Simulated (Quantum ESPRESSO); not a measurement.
# Landau coefficients, spontaneous moment and high-field susceptibility of hcp cobalt from fixed-moment fields

## Problem

Models of hot or strongly driven magnets need to know what it costs to change the length of a magnetic moment, not only its direction. For hexagonal close-packed cobalt this cost can be computed by holding the total spin moment M of the two-atom cell at chosen values and recording the field h needed to hold it. The starting structure came from the Crystallography Open Database; the cell and the atomic positions are the same at all moments.

| quantity | symbol | value | unit | origin |
| --- | --- | --- | --- | --- |
| withheld moment a cell | M^* | 4.588 | μB | setting of the series |
| moment of the last fitted row | M_l | 4.129 | μB | setting of the series |
| energy there, less that without spin polarisation | E_l | −311.37 | meV | computed [1] |

[1] Computed: Quantum ESPRESSO 7.5, DFT, PBE, plane waves with GBRV 1.5 PBE potentials, no spin-orbit coupling.

Constants: μ_B = 9.2740×10⁻²⁴ J/T; e = 1.6022×10⁻¹⁹ C.

Five moments are used for a fit. The next table gives their fields, the Arrott variables X = M² and Y = h/M, and the deviations u and w from the means of X and Y.

Fitted rows; u = X less its mean, w = Y less its mean; the sums of the last two columns are S_xx and S_xy (computed: Quantum ESPRESSO 7.5, DFT, PBE, plane waves with GBRV 1.5 PBE potentials, no spin-orbit coupling):

| M (μB) | h (meV/μB) | X (μB²) | Y (meV/μB²) | u | w | u² | u·w |
| --- | --- | --- | --- | --- | --- | --- | --- |
| 2.294 | −267.4 | 5.2624 | −116.6 | −5.47422 | −116.10 | 29.967 | 635.6 |
| 2.753 | −281.6 | 7.5790 | −102.3 | −3.15762 | −101.80 | 9.971 | 321.4 |
| 3.212 | −103.5 | 10.3169 | −32.2 | −0.41972 | −31.70 | 0.176 | 13.3 |
| 3.671 | 356.6 | 13.4762 | 97.1 | 2.73958 | 97.60 | 7.505 | 267.4 |
| 4.129 | 625.5 | 17.0486 | 151.5 | 6.31198 | 152.00 | 39.841 | 959.4 |
| sum |  | 53.6831 | −2.5 |  |  | 87.460 | 2197.1 |
| mean |  | 10.73662 | −0.50 |  |  |  |  |

(a) Find the Landau coefficients A and B, and judge whether a straight line describes the rows.

(b) Find the spontaneous moment and the high-field susceptibility. How far can each be trusted?

(c) Predict the holding field and the energy at the withheld moment M∗, with an estimate of the doubt in the field.

## The energy of a held moment

Time reversal turns M into −M and leaves the energy unchanged, so only even powers occur:

E = ½AM² + ¼BM⁴ + ⅙CM⁶ + …

Turning one minority electron into a majority electron raises M by 2 μB and costs the difference of the two spin Fermi levels. Half that difference is therefore h = dE/dM. The runs fill the levels by a Fermi–Dirac distribution of finite width, so E is strictly a free energy at the electronic temperature which that width sets, and h is the derivative of this free energy. Cutting the series after M⁴, which is the approximation made here, gives

h = AM + BM³

Y = h/M = A + BX

For A < 0 and B > 0, h vanishes at M₀² = −A/B. The stiffness there is

dh/dM = A + 3BM₀² = −2A

For A > 0 the state would be paramagnetic, with dM/dh = 1/A at small M.

## (a) The Arrott line

Least squares gives the slope from the sums of the table:

B = S_xy/S_xx = 2197.1/87.460 = 25.12 meV/μB⁴

The line passes through the means:

A = Ȳ − BX̄ = −0.50 − 25.12 × 10.73662 = −270.20 meV/μB²

Residuals of the line, Y less (intercept + slope × X) (arithmetic):

| X | Y | line | residual |
| --- | --- | --- | --- |
| 5.2624 | −116.6 | −138.01 | 21.41 |
| 7.5790 | −102.3 | −79.82 | −22.48 |
| 10.3169 | −32.2 | −11.04 | −21.16 |
| 13.4762 | 97.1 | 68.32 | 28.78 |
| 17.0486 | 151.5 | 158.06 | −6.56 |

Squaring the residuals, adding them, dividing by n − 2 = 3 and taking the root gives the scatter

s = 28 meV/μB²

This is not random noise. Y rises by only about 14 meV/μB² between the first two rows, by about 130 between the third and fourth, and then more slowly again. Over these five rows the curve is S-shaped, and the line is a coarse average through it. The next term, CM⁶, would add a parabola in X, which cannot both steepen and flatten as these rows do.

## (b) Spontaneous moment and susceptibility

M₀ = √(−A/B) = √(270.20/25.12) = 3.28 μB

Since h is μ_B times the induction, the susceptibility at M₀ is μ_B/(−2A). With μ_B/e in eV/T and a factor 10³ to reach meV/T,

χ = (9.2740×10⁻²⁴/1.6022×10⁻¹⁹) × 10³/(2 × 270.20) = 1.1×10⁻⁴ μB/T a cell

With this value a field of 10 T would lengthen the spin moment by only about 0.001 μB. The orbital response is not counted here, and in cobalt it is expected to be the larger part.

Other members of the series test this stiffness. The row with zero field is the run in which the moment was free.

Further members of the series, neither fitted nor withheld (far from the free moment, or at it) (computed: Quantum ESPRESSO 7.5, DFT, PBE, plane waves with GBRV 1.5 PBE potentials, no spin-orbit coupling):

| M (μB) | h (meV/μB) |
| --- | --- |
| 0.459 | −66.4 |
| 0.918 | −132.6 |
| 1.376 | −197.1 |
| 1.835 | −245.5 |
| 3.388 | 0.0 |

From 3.212 μB up to the free moment, h rises at about 0.6 eV/μB²; from there to 3.671 μB it rises at about 1.3 eV/μB². The fit has 0.54 eV/μB². If the local slope lies between the two values, χ is between roughly 0.5×10⁻⁴ and 1×10⁻⁴ μB/T, and the fitted value is too high.

A possible cause of the steeper rise is that cobalt is a strong ferromagnet, with its majority d bands almost full. A larger moment must then put electrons into majority states that are sparse in energy, which drives the Fermi levels apart quickly. This is argued from the known band picture, without a density of states to test it here, and it does not explain why the rise slows again beyond 3.671 μB.

The table also shows that A is a local coefficient. At 0.459 μB, h/M is roughly −140 meV/μB², little more than half the fitted A in size.

## (c) The withheld moment

X∗ = 4.588² = 21.05 μB²

h∗ = M∗(A + BX∗) = 4.588 × (−270.20 + 25.12 × 21.05) = 1190 meV/μB

As an induction this is

B∗ = 1190 × 10⁻³ × 1.6022×10⁻¹⁹/9.2740×10⁻²⁴ = 20600 T

Such a field is a device of the calculation, not a proposal for an experiment.

Integrating h from the last fitted row gives the energy relative to the state without spin polarisation:

E∗ = E_l + (A/2)(X∗ − M_l²) + (B/4)(X∗² − M_l⁴)

The second term is

(−270.20/2) × (21.05 − 4.129²) = −540.6 meV

and the third is

(25.12/4) × (21.05² − 4.129⁴) = 957.4 meV

so that

E∗ = −311.37 − 540.6 + 957.4 = 105.4 meV

M∗ lies outside the fitted range, so an error in the slope grows with the distance from the centre of the data:

σ_pred = s√(1 + 1/n + (X∗ − X̄)²/S_xx)

σ_pred = 28 × √(1 + 1/5 + (21.05 − 10.73662)²/87.460) = 44 meV/μB²

Multiplied by M∗, this is a doubt of about 200 meV/μB in the field. As the scatter is misfit, it is a guide without a confidence level.

| step | symbol | value | unit |
| --- | --- | --- | --- |
| slope B | B | 25.12 | meV/μB⁴ |
| intercept A | A | −270.20 | meV/μB² |
| scatter about the line | s | 28 | meV/μB² |
| X at the withheld moment | X^* | 21.05 | μB² |
| predicted holding field | h^* | 1190 | meV/μB |
| the same as an induction | B^* | 20600 | T |
| predicted energy, the last row's plus the integral of h | E^* | 105.4 | meV |
| standard error of Y at the withheld row | σ_pred | 44 | meV/μB² |
| spontaneous moment | M_0 | 3.28 | μB |
| high-field susceptibility at M₀ | χ | 1.1×10⁻⁴ | μB/T a cell |

| quantity | estimate | reference | unit | estimate less reference |
| --- | --- | --- | --- | --- |
| holding field at the withheld moment | 1190 | 1140 (a) | meV/μB | +50 (+4.4 %) |
| energy there, less that without spin polarisation | 105.4 | 102.4 (a) | meV | +3.0 |
| spontaneous moment, against a run with the moment free | 3.28 | 3.39 (b) | μB | −0.11 (−3.2 %) |

(a) Full calculation of the withheld moment, by Quantum ESPRESSO 7.5, DFT, PBE, plane waves with GBRV 1.5 PBE potentials, no spin-orbit coupling.

(b) Full calculation, as in [1].

## What the agreement shows

The references are computed at the same level as the fitted rows. They test the Landau form, not the density functional, the k-point mesh or the smearing, which are common to both sides. No other mesh or smearing width is compared here.

Before rounding, the predicted field is 4.588 × (25.12 × 21.05 − 270.20) = 1186 meV/μB. It is thus too high by 1186 − 1140 = 46 meV/μB, or about 4 %; the 50 in the table is a difference of rounded values. The miss is well inside the estimated doubt, but it owes much to a bend that the fitted rows do not show. Between the last two of them the field rises at (625.5 − 356.6)/(4.129 − 3.671) = 587 meV/μB²; from there to the withheld moment it rises at (1140 − 625.5)/(4.588 − 4.129) = 1121 meV/μB². Had the slower rise gone on, the field would have been 625.5 + 587 × (4.588 − 4.129) = 895 meV/μB, and the miss would have exceeded the estimated doubt. So small a miss is not to be expected at another moment.

For the energy, the quantity actually predicted is the rise from the last fitted row, roughly 420 meV, and the miss of 3.0 meV is less than one per cent of it. This is closer than the fields justify. The line exceeds the computed field by about 27 meV/μB at the start of the interval and by about 46 at its end; an error running evenly between them would make the energy too high by (27 + 46)/2 × (4.588 − 4.129) = 17 meV. Over the other intervals of the series the computed energies and fields agree with each other to a few meV. If they do so here too, the line lies much closer to the computed field inside the interval than at its ends, or below it. The small miss in energy is then no sign that the line follows the field throughout.

The spontaneous moment is 0.11 μB too low, and the residuals show why. The neighbouring row at 3.212 μB lies about 21 meV/μB² below the line, so the computed curve crosses zero later. Dividing by the slope dY/dM = 2BM₀ gives a shift of about 0.1 μB, the size of the miss. The test is also a mild one: the signs of the fitted fields already place M₀ between 3.212 and 3.671 μB.

## Range of validity

- **Moment:** A and B serve as averages between about 2.3 and 4.1 μB a cell. Near M = 0, or for the response to laboratory fields, closely spaced moments around the point of interest should replace the wide fit.
- **Temperature:** the coefficients describe a uniform moment without spin fluctuations, at the single electronic temperature set by the smearing. On heating, such fluctuations change them, and the loss of order in cobalt is governed largely by moments turning out of line, which needs a model of coupled moments.
- **Orbital response:** only spin is counted. A measured high-field susceptibility also has an orbital part, which in cobalt is expected to outweigh the spin part. The χ found here is therefore no estimate of the measured value.
- **Composition and strain:** alloying or a changed cell shifts the bands against the Fermi levels, and the coefficients must be computed anew.

Measured cost of this study's runs, whether or not they are used above (Quantum ESPRESSO's pw.x, SCF, PBE, spin-polarised, Co, 2 atoms, k-mesh 12×12×12, cutoff 544.2 eV): 12 runs, 20 to 23 s each, on 2 MPI ranks of Arm Neoverse V2, shared host.
